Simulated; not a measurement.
**In2Se3 (layers cut from the bulk crystal): the gap up the ladder of methods**

What gap does each level of theory give for In2Se3 (layers cut from the bulk crystal), and in what time?

Program: an electronic-structure code. Level of theory: density functionals, hybrids and G0W0, plane waves, PAW. Results are calculated unless marked as measured.

### 1. The starting structure

The cell holds 5 atoms: 3 Se and 2 In. Its edges and angles: a = 3.901 Å, b = 3.902 Å, c = 36.000 Å, α = 90.0°, β = 90.0°, γ = 120.0°. It derives from In2Se3. Vacuum lies along c.

The structure was relaxed with PBEsol-D3(BJ). The runs that relaxed it are not among those shown. The Coulomb interaction is cut off across the vacuum.

The logs state that the PAW files were generated under PBE.

### 2. PBEsol on the 6×6×1 mesh

Levels along a band path and on the mesh show where this functional puts the band edges.

This step: DFT, PBEsol, plane waves, PAW; PAW set soft_1.

input.yaml

```yaml
crystal:
  lattice:
    - [3.9010316537, 0.0005764493, 0.0]
    - [-1.9515920352, 3.3786674895, 0.0]
    - [0.0, 0.0, 36.0]
  atoms:
    - { symbol: Se, position: [0.3357286195, 0.6691266763, 0.4114452661] }
    - { symbol: In, position: [0.6689993375, 0.3357468449, 0.4490245448] }
    - { symbol: Se, position: [0.002670878, 0.002662688, 0.5] }
    - { symbol: In, position: [0.3363424185, 0.6695785311, 0.5509754552] }
    - { symbol: Se, position: [0.6696131365, 0.3361986997, 0.5885547339] }
  periodic: [true, true, false]
kpoints:
  mp_grid: { grid: [6, 6, 1] }
  band_path:
    path:
      - [0, 0, 0]
      - [0.5, 0, 0]
      - [0.3333333333333, 0.3333333333333, 0]
      - [0, 0, 0]
    npoints: 10
hamiltonian:
  xc: pbesol
  pseudopotentials: { kind: paw, paw: { folder: soft_1 }, xc_functional: pbe }
scf:
  occupations: { method: fermi_dirac, width: 0.02 }
  n_extra_bands: 5
output:
  eigenvalues: true
  write_density: true
  write_potential: true
  elf: true
  volumetric_format: npy
```

Started as:

```bash
$ dft run input.yaml --threads 4 --pin off --max-ram 17510MiB --backend cpu --events-out ev --progress --plain --runs-dir out
```

Numbers of over 12 decimals in the logs are rounded to 6 here.

Log:

```text
scf.n_extra_bands = 5 over 37 filled bands (N_el = 74.0): the run solves 42 bands
Engine: dft, aarch64-unknown-linux-gnu
Pseudopotentials: kind: paw
Pseudopotential: Se, paw, valence charge 16, recommended cutoff 420 eV (normal), soft_1/Se.paw
Pseudopotential: In, paw, valence charge 13, recommended cutoff 420 eV (normal), soft_1/In.paw
Functional definition: PBEsol
  exchange = pbesol_x
  correlation = pbesol_c
Crystal: 5 atoms, lattice volume = 474.531 Å³
Basis set: ecut = 420 eV, 9401 PW (Γ)
Bands: 42, of which v1, the nominal top of the filled ones, is band 37 counted from 1 (36 counted from 0)
Symmetry: 2 space group operations
Space group: P-1 (ITA 2), of the structure as read, at distance tolerance 7.8e-5 Å
k-points: 20 of 36
Non-local potential: Se, projectors of the file, l = 0: 2, l = 1: 2, l = 2: 3, l = 3: 1
Non-local potential: In, projectors of the file, l = 0: 2, l = 1: 2, l = 2: 2, l = 3: 1
PAW form: soft (Blöchl's): semilocal exchange-correlation on the pseudo side does not see the compensation charge
PAW frozen core: Se, regenerated for the run's functional, and the local potential with it (the file was generated under x = pbe(κ = 0.804, μ = 0.219515), c = pbe(β = 0.066725))
PAW frozen core: In, regenerated for the run's functional, and the local potential with it (the file was generated under x = pbe(κ = 0.804, μ = 0.219515), c = pbe(β = 0.066725))
PAW one-centre angular grid: Se, 590 points (default); XC on 64 Gauss nodes
PAW one-centre angular grid: In, 590 points (default); XC on 64 Gauss nodes
Initial density: superposition of atomic densities (neutral atoms: chi_scale 0, normalization atom)
Initial wavefunctions: pseudopotential atomic-orbital guess
Functional: x = pbesol(κ = 0.804, μ = 0.123457), c = pbesol(β = 0.046)
SCF iter   1: F=—  HF=-27326.604680 eV  |F-HF|=—  |Δ(HF+E_count)|=         —  Δρ=1.64e-2  dr2=2.31e0  ethr=3.10e-3  ⟨swp⟩=15.7  Hψ=4927  notcnv=0
preconditioner: auto → Resta (q_TF=auto, 2.002 Å⁻¹)  ε∞=1.8  [insulator: Δε(μ)=0.913 eV  Ē_g=12.615 eV  σ=0.020 eV  W_gap=1.00  n_scr=76 (ndim 8)  ℏωp=11.3 eV  f_vac=0.722  D(μ)=0.00/eV (n_scr^D=0)  ε∞_Penn≈1.8  vacuum switching on, ρ_ref=1.2e-2 e/Å³]
SCF iter   2: F=—  HF=-27325.980655 eV  |F-HF|=—  |Δ(HF+E_count)|=   6.24e-1  Δρ=7.74e-3  dr2=5.59e-1  ethr=3.10e-3  ⟨swp⟩=4.1  Hψ=1657  notcnv=0  defer=17
SCF iter   3: F=—  HF=-27325.931400 eV  |F-HF|=—  |Δ(HF+E_count)|=   4.93e-2  Δρ=4.73e-3  dr2=2.82e-1  ethr=7.55e-4  ⟨swp⟩=4.8  Hψ=1509  notcnv=0  defer=17
SCF iter   4: F=—  HF=-27325.888601 eV  |F-HF|=—  |Δ(HF+E_count)|=   4.28e-2  Δρ=1.80e-3  dr2=1.12e-2  ethr=3.82e-4  ⟨swp⟩=4.0  Hψ=1420  notcnv=0  defer=17
SCF iter   5: F=—  HF=-27325.889068 eV  |F-HF|=—  |Δ(HF+E_count)|=   4.67e-4  Δρ=4.02e-4  dr2=6.48e-4  ethr=1.51e-5  ⟨swp⟩=3.1  Hψ=1587  notcnv=0  defer=17
SCF iter   6: F=—  HF=-27325.889127 eV  |F-HF|=—  |Δ(HF+E_count)|=   5.89e-5  Δρ=8.90e-5  dr2=3.19e-5  ethr=8.76e-7  ⟨swp⟩=3.0  Hψ=1776  notcnv=0  defer=17
SCF iter   7: F=—  HF=-27325.889247 eV  |F-HF|=—  |Δ(HF+E_count)|=   1.20e-4  Δρ=3.31e-5  dr2=3.43e-6  ethr=4.32e-8  ⟨swp⟩=2.9  Hψ=1856  notcnv=0  defer=17
SCF iter   8: F=—  HF=-27325.889251 eV  |F-HF|=—  |Δ(HF+E_count)|=   3.74e-6  Δρ=6.74e-6  dr2=2.21e-7  ethr=4.63e-9  ⟨swp⟩=3.0  Hψ=1322  notcnv=0  defer=17
SCF iter   9: F=-27325.889251 eV  HF=-27325.889251 eV  |F-HF|=1.04e-8  |Δ(HF+E_count)|=   1.67e-7  Δρ=1.63e-6  dr2=9.65e-9  ethr=1.35e-10  ⟨swp⟩=13.8  Hψ=3099  notcnv=0
SCF 1 converged in 9 iterations: F = -27325.889251 eV  dr2 = 9.65e-9
[...]
NSCF: frozen V_eff on 31 k-points
WARN: The output density's exchange-correlation potential varies sharply where the density is thin. Do not read a vacuum level from v_tot or v_xc, or from such a field of the output density. On a cell that repeats whose density bears no net charge and no dipole along the vacuum's axis use v_es (v_loc + v_h of the components); under efield.dipole_correction with no amplitude use v_es + v_field, which holds any externa [...]
SCF converged after 9 iterations
Free energy (F): -27325.889251 eV
Harris-Foulkes:  -27325.889251 eV  (|F-HF|=1.04e-8)
Internal energy: -27325.889242 eV  (E = F + TS)
E sigma→0 (E₀):  -27325.889247 eV
Entropy (-TS):   -0.000008 eV (-0.002 meV/atom)
Fermi energy:    -5.934536 eV
--- Per-component energies (eV) ---
  E_band       = -2243.455409
  E_kinetic    = 772.280867
  E_local      = -244118.552782  (includes V_loc(G=0)·N_el)
  E_nonlocal   = -399.600212
  E_hartree    = 121539.404934
  E_xc         = -536.133555
  E_vxc        = -449.254310  (∫ρ·V_xc dr)
  E_paw        = -14538.329482  (= ΣΔE_a)
  E_vpaw       = -1127.131743  (= ΣTr[D̂ρ^β])
  E_aug_tail   = -0.000827  (compensation charges beyond the density's cutoff)
  E_ewald      = 109951.544651
  E_core_change = 3.497162  (= ΣΔE_core)
  E_smearing   = -0.000008  (= −TS)
  E_closure    = 0.000000  (closes the sum)
  Σ components = -27325.889251   (vs F -27325.889251, Δ=0.00e0)
--- Band table (eV; the first three rows and the last of 20) ---
  k-point 0: bands = [... 33 lower, -6.2442, -6.2427, -6.1480, -6.1459, -4.5460, -3.1543, -2.9137, -0.9584, ... 1 higher]
  k-point 1: bands = [... 33 lower, -7.1821, -6.7285, -6.5624, -6.1314, -3.5502, -3.2559, -1.7885, -0.8953, ... 1 higher]
  k-point 2: bands = [... 33 lower, -7.6378, -7.1251, -6.5690, -6.2877, -5.0879, -2.9874, -2.1169, -0.5445, ... 1 higher]
  k-point 19: bands = [... 33 lower, -8.0957, -7.3697, -6.5054, -6.3819, -5.7537, -3.2904, -2.2591, -0.8009, ... 1 higher]
```

Elapsed: 13 s, on 4 threads of Arm Neoverse V1, shared host; peak memory 1.1 GiB.

Numbers from this step:

* filled bands: 37
* gap: 0.3674 eV
* valence top at: k = (0.100, 0.000, 0.000)
* conduction bottom at: M
* least direct gap: 0.6280 eV
* cell height: 36 Å
* thickness between outer atoms: 6.376 Å
* ionisation potential (top face): 6.122 eV
* electron affinity (top face): 5.755 eV

Over mesh and path the gap is 0.367 eV, from k = (0.100, 0.000, 0.000) to k = (0.500, 0.000, 0.000). The least direct gap found is 0.628 eV, at k = (0.500, 0.000, 0.000). The program's warnings for this run: xc potential rough in thin density.

### 3. PBEsol+SOC on the 6×6×1 mesh

This run has two-component orbitals with spin-orbit coupling.

This step: DFT, PBEsol with spin-orbit coupling, plane waves, PAW; PAW set soft_1.

input.yaml: that of step 2 with these lines changed.

```diff
@@ -16,18 +16,17 @@
     path:
-      - [0, 0, 0]
-      - [0.5, 0, 0]
-      - [0.3333333333333, 0.3333333333333, 0]
-      - [0, 0, 0]
-    npoints: 10
+      - [0.0, 0.0, 0.0]
+      - [0.5, 0.0, 0.0]
+      - [0.3333333333, 0.3333333333, 0.0]
+      - [0.1, 0.0, 0.0]
+    npoints: 1
 hamiltonian:
   xc: pbesol
-  pseudopotentials: { kind: paw, paw: { folder: soft_1 }, xc_functional: pbe }
+  pseudopotentials: { kind: paw_fr, paw: { folder: soft_1 }, xc_functional: pbe }
 scf:
   occupations: { method: fermi_dirac, width: 0.02 }
-  n_extra_bands: 5
+  n_extra_bands: 10
+magnetization:
+  noncollinear: true
+  spin_orbit: true
 output:
   eigenvalues: true
-  write_density: true
-  write_potential: true
-  elf: true
-  volumetric_format: npy
```

Log:

```text
[...]
non-collinear run that drives no moment, with spin-orbit: no starting moment large enough to seed its density (crystal.atoms[].spin), no starting occupations that ask for one, no magnetisation constraint and no magnetic field, so the semilocal B_xc is pinned to zero
Crystal: 5 atoms, lattice volume = 474.531 Å³
Basis set: ecut = 420 eV, 9401 PW (Γ)
Bands: 84, of which v1, the nominal top of the filled ones, is band 74 counted from 1 (73 counted from 0)
Symmetry: 2 space group operations + 2 with time reversal
[...]
k-points: 20 of 36
Projection manifold: j_resolved (fully-relativistic pseudo-atomic orbitals)
[...]
iter 1 solved again at ethr=3.07e-3 eV; its pass at ethr=3.10e-3 eV (dr2=2.27e0 eV) is discarded
[...]
site 1: m = (+0.0000, +0.0000, +0.0000) μB, |m| = 0.0000 μB  (R = 1.08 Å)
  site 2: m = (+0.0000, +0.0000, +0.0000) μB, |m| = 0.0000 μB  (R = 1.20 Å)
  site 3: m = (+0.0000, +0.0000, +0.0000) μB, |m| = 0.0000 μB  (R = 1.08 Å)
  site 4: m = (+0.0000, +0.0000, +0.0000) μB, |m| = 0.0000 μB  (R = 1.08 Å)
Free energy (F): -27330.112091 eV
[...]
Internal energy: -27330.112048 eV  (E = F + TS)
E sigma→0 (E₀):  -27330.112069 eV
Entropy (-TS):   -0.000043 eV (-0.009 meV/atom)
Fermi energy:    -5.886331 eV
[...]
--- Band table (eV; the first three rows and the last of 20) ---
  k-point 0: bands = [... 70 lower, -6.0935, -6.0935, -6.0067, -6.0067, -4.5295, -4.5295, -3.1484, -3.1484, ... 6 higher]
  k-point 1: bands = [... 70 lower, -6.5059, -6.5059, -6.1175, -6.1175, -3.5437, -3.5437, -3.2508, -3.2508, ... 6 higher]
  k-point 2: bands = [... 70 lower, -6.5975, -6.5975, -6.2471, -6.2471, -5.0819, -5.0819, -2.9792, -2.9792, ... 6 higher]
  k-point 19: bands = [... 70 lower, -6.5823, -6.5823, -6.3037, -6.3037, -5.7444, -5.7444, -3.2807, -3.2807, ... 6 higher]
[key lines of the parts left out:]
SCF converged after 9 iterations
Magnetization: |M| = 0.0000 μB,  M = (+0.0000, +0.0000, +0.0000) μB
```

The job ended after 80 s (4 threads; peak memory 2.8 GiB; 5.2 min of CPU time).

Numbers from this step:

* gap: 0.2611 eV
* valence top at: Γ
* conduction bottom at: M
* least direct gap: 0.5587 eV
* cell height: 36 Å
* thickness between outer atoms: 6.376 Å
* ionisation potential (top face): 6.007 eV
* electron affinity (top face): 5.746 eV

Over mesh and listed points the gap is 0.261 eV, from k = Γ to k = (0.500, 0.000, 0.000). The least direct gap found is 0.559 eV, at k = (0.500, 0.000, 0.000). PBEsol+SOC against PBEsol: 0.261 − 0.367 = −0.106 eV. Mesh, set of files and cutoff are the same, but the valence top lies at another k point, so this need not be the shift of one pair of states. The spin-orbit run sees mesh and listed points alone, so its gap is an upper bound: the coupling can move an edge off these points, and the change over the zone, its sign included where it is small, is not known.

### 4. HSE06 on the 3×3×1 mesh

HSE06 mixes in a quarter of exact exchange at short range.

This step: DFT, HSE06, plane waves, PAW; PAW set soft_1.

input.yaml, the sections that differ from step 3:

```yaml
kpoints:
  mp_grid: { grid: [3, 3, 1] }
  band_path:
    path:
      - [0.0, 0.0, 0.0]
      - [0.5, 0.0, 0.0]
      - [0.3333333333, 0.3333333333, 0.0]
      - [0.1, 0.0, 0.0]
    npoints: 1
hamiltonian:
  xc: hse06
  pseudopotentials: { kind: paw, paw: { folder: soft_1 } }
scf:
  occupations: { method: fixed }
  n_extra_bands: 5
# crystal, output: as in step 3
# magnetization: removed
```

Log:

```text
[...]
exact exchange: scf.exx.singularity resolves to wigner_seitz, which cuts the screened interaction at the faces of the exchange supercell's Wigner-Seitz cell, so that each pair interacts once, at the shortest of its separations (the periodic images that this leaves out come, for a point-like exchange hole, to about 0.001 eV on a filled level). The cut falls within the interaction's reach, and what an exchange supercel [...]
[...]
k-point 0: bands = [... 33 lower, -6.7988, -6.7971, -6.6998, -6.6975, -4.1804, -2.6126, -2.4393, -0.5040, ... 1 higher]
  k-point 1: bands = [... 33 lower, -8.2577, -7.7423, -7.1034, -6.8293, -4.8550, -2.5059, -1.6617, -0.1732, ... 1 higher]
  k-point 2: bands = [... 33 lower, -8.2581, -7.7444, -7.1025, -6.8307, -4.8560, -2.5067, -1.6629, -0.1750, ... 1 higher]
  k-point 4: bands = [... 33 lower, -8.2578, -7.7428, -7.1032, -6.8296, -4.8552, -2.5061, -1.6620, -0.1737, ... 1 higher]
  the weakly bound empty levels are not read free of the cell's end (exact_exchange)
[key lines of the parts left out:]
Free energy (F): -27617.449584 eV
Fermi energy:    -6.697521 eV
```

The job ended after 2.5 min (4 threads; peak memory 5.1 GiB).

This step gave:

- gap: 1.056 eV
- valence top at: k = (0.100, 0.000, 0.000)
- conduction bottom at: M
- least direct gap: 1.329 eV
- ionisation potential (top face): 6.662 eV
- electron affinity (top face): 5.606 eV
- exact-exchange fraction: 0.25

Over mesh and listed points the gap is 1.056 eV, from k = (0.100, 0.000, 0.000) to k = (0.500, 0.000, 0.000). The least direct gap found is 1.329 eV, at k = (0.500, 0.000, 0.000). On the 3×3×1 mesh alone the same run gives 1.841 eV, so that mesh misses an edge of HSE06: 1.841 − 1.056 = +0.785 eV. HSE06 against PBEsol: 1.056 − 0.367 = +0.689 eV. The runs also differ in mesh (6×6×1 and 3×3×1), so how much of this comes from the functional alone is not known.

### 5. G0W0@PBEsol, 6×6×1 mesh, 380 empty bands, screening to 50 eV, PAW set soft_1 files

G0W0 replaces the xc potential by a self-energy built once from the orbitals of the start. Levels are corrected in the window of bands that the input names, at points of the mesh.

This step: G0W0 on PBEsol, plane waves, PAW; PAW set soft_1.

input.yaml: that of step 4 with these lines changed.

```diff
@@ -13,17 +13,14 @@
 kpoints:
-  mp_grid: { grid: [3, 3, 1] }
-  band_path:
-    path:
-      - [0.0, 0.0, 0.0]
-      - [0.5, 0.0, 0.0]
-      - [0.3333333333, 0.3333333333, 0.0]
-      - [0.1, 0.0, 0.0]
-    npoints: 1
+  mp_grid: { grid: [6, 6, 1] }
 hamiltonian:
-  xc: hse06
-  pseudopotentials: { kind: paw, paw: { folder: soft_1 } }
+  xc: pbesol
+  pseudopotentials: { kind: paw, paw: { folder: soft_1 }, xc_functional: pbe }
 scf:
   occupations: { method: fixed }
-  n_extra_bands: 5
-output:
-  eigenvalues: true
+  convergence: { dr2_threshold: 1.0e-10 }
+gw:
+  n_empty_bands: 380
+  ecut_chi: 50.0
+  qp_bands: [v2, c2]
+  qp_kpoints: band_edges
+  screening: { model: contour_deformation }
```

Log:

```text
[...]
Crystal: 5 atoms, lattice volume = 474.531 Å³
Basis set: ecut = 420 eV, 9401 PW (Γ)
Bands: 45, of which v1, the nominal top of the filled ones, is band 37 counted from 1 (36 counted from 0)
[... 1 set-up line as in the run before ...]
[...]
k-points: 20 of 36
[...]
18    39     -3.0898   -10.6488    -3.3305   -14.9264  0.6911    -2.4085    -2.1428  root ?
    19    36     -6.5053   -17.5206     2.1434   -15.1760  0.6695    -6.7116    -6.7066  root
    19    37     -6.3818   -17.9487     2.0027   -15.7850  0.6779    -6.5464    -6.5428  root
    19    38     -5.7536   -10.6572    -2.4648   -13.5358  0.7043    -5.3067    -5.3398  root
    19    39     -3.2903    -9.7027    -3.3912   -14.0315  0.6974    -2.6284    -2.3527  root ?
[key lines of the parts left out:]
SCF converged after 12 iterations
Free energy (F): -27325.889250 eV
Fermi energy:    -6.131331 eV
```

The job ended after 15 min (4 threads; peak memory 3.7 GiB; 59 min of CPU time).

This step gave:

```yaml
bands_summed: 417
plane_waves_in_the_screening_matrix: 365
g0w0_gap_over_the_corrected_points: 0.9287 eV
k_of_the_valence_top: 0, 0.1667, 0
k_of_the_conduction_bottom: -0.5, 0, 0
starting_gap_on_the_mesh: 0.3765 eV
z_at_the_valence_top: 0.6833
z_at_the_conduction_bottom: 0.7043
least_direct_g0w0_gap_over_the_corrected_points: 1.203 eV
```

Over all 20 irreducible mesh points the G0W0 gap is 0.929 eV, from k = (0.000, 0.167, 0.000) to k = (-0.500, 0.000, 0.000). The PBEsol gap of this run on the mesh is 0.376 eV. The two states that bound the G0W0 gap lie that far apart at the start, so the correction of the gap is 0.929 − 0.376 = +0.553 eV. The program marks 34 of the 80 corrected levels as in doubt (Σc rises, energies apart), neither edge state among them.

### 6. The ladder

Each gap is the least one over the points named; times are wall times on shared hosts, not benchmarks. A G0W0 time includes the run's own self-consistent start. Runs with listed points see these and the mesh alone, so an edge that moves elsewhere is missed. Rows marked * are further runs, not shown as steps, whose inputs differ from the G0W0 step on the same start in the columns given; solver thresholds can differ too. Rows marked ? have an edge level that the program doubts. Symmetry makes (0.500, 0.000, 0.000) and (-0.500, 0.000, 0.000) one point.

```csv
level,mesh,"files, cutoff","bands summed, screening",points,gap (eV),valence top,conduction bottom,least direct gap (eV),time
PBEsol,6×6×1,"soft_1 PAW, 420 eV",-,mesh and path,0.367,"(0.100, 0.000, 0.000)","(0.500, 0.000, 0.000)",0.628,13 s
PBEsol+SOC,6×6×1,"soft_1 PAW, 420 eV",-,mesh and listed points,0.261,Γ,"(0.500, 0.000, 0.000)",0.559,80 s
HSE06,3×3×1,"soft_1 PAW, 420 eV",-,mesh and listed points,1.056,"(0.100, 0.000, 0.000)","(0.500, 0.000, 0.000)",1.329,2.5 min
G0W0@PBEsol*?,6×6×1,"soft_1 PAW, 420 eV","196, 28 eV",all 20 irreducible mesh points,0.911,"(0.000, 0.167, 0.000)","(-0.500, 0.000, 0.000)",1.200,4.9 min
G0W0@PBEsol,6×6×1,"soft_1 PAW, 420 eV","417, 50 eV",all 20 irreducible mesh points,0.929,"(0.000, 0.167, 0.000)","(-0.500, 0.000, 0.000)",1.203,15 min
```

### 7. Results

```json
{"PBEsol, over mesh and path": "0.367 eV", "PBEsol+SOC, over mesh and listed points": "0.261 eV", "HSE06, over mesh and listed points": "1.056 eV", "G0W0@PBEsol (417 bands, 6×6×1), over all 20 irreducible mesh points": "0.929 eV", "known limits": "finite bands, screening cutoff and k mesh; no spin-orbit coupling in G0W0; d shells not analysed; screening cutoff under 40 eV in some runs"}
```

**Reading.** The rows run from 0.261 eV (PBEsol+SOC) to 1.056 eV (HSE06). They differ in mesh, bands and screening cutoff of G0W0 and the points over which the gap was sought as well as in level, so only pairs that share these are like for like. No two rows share mesh, files, cutoffs and edge points. G0W0@PBEsol (417 bands, 6×6×1) moves the gap of its own start on the mesh by 0.929 − 0.376 = +0.553 eV, between the same two levels. Over mesh and path, PBEsol puts the valence top at k = (0.100, 0.000, 0.000), where no G0W0 correction was computed. The G0W0 gap over the whole zone is therefore not known from this run; at its settings it can only be equal to or under the 0.929 eV found, and no correction is carried over from another point. For the start itself the gap is 0.367 eV over mesh and path and 0.376 eV on the mesh of the G0W0 run. What spin-orbit coupling does to the G0W0 levels was not computed, so no sum with the G0W0 gap is formed. For G0W0@PBEsol: from 196 bands and 28 eV to 417 bands and 50 eV the gap moves by 0.929 − 0.911 = +0.018 eV; bands and screening cutoff rise together, so their parts are not told apart. Two runs can't test a law of convergence, so the limit is not known. For G0W0@PBEsol (417 bands, 6×6×1): the program marks 34 of the 80 corrected levels as in doubt (Σc rises, energies apart), neither edge state among them. The G0W0 runs are scalar-relativistic. One-shot GW is known to converge slowly in bands for compounds with shallow d shells. The cell holds In; the filling of the d shell and its place against the gap were not analysed here. No pair of G0W0 runs that differ in the mesh alone is shown (6×6×1 is a supercell whose nearest images lie 23 Å apart), so the error from the mesh is not known here. G0W0 is shown with one set of atomic data (soft_1 PAW), so the error from the files is not known here. A screening cutoff under 40 eV is crude: G0W0@PBEsol with 196 bands at 28 eV. Failed or unusable runs of this series, left out of the table: G0W0@HSE06 (6×6×1 mesh, soft_1 PAW files, 420 eV, 177 empty bands) reached its time limit after 15 min.

[Paths, hosts, dates, memory and timing lines, banners, echoed tables and standing remarks are left out of the program output.]

[Logs are printed without paths, hosts, clocks, repeated set-up lines and the standing remarks that a program may print on its own settings, such as how far it seeks lower states.]

[Runs of the session that timed out or met a known fault of the program may be left out.]

[Cells called generated may have been cut or substituted from an entry of the Crystallography Open Database or the Materials Project.]

[Hosts, paths, dates, database ids (printed as entryN), source tags and the programs' standing remarks are cut or masked in the printed files.]
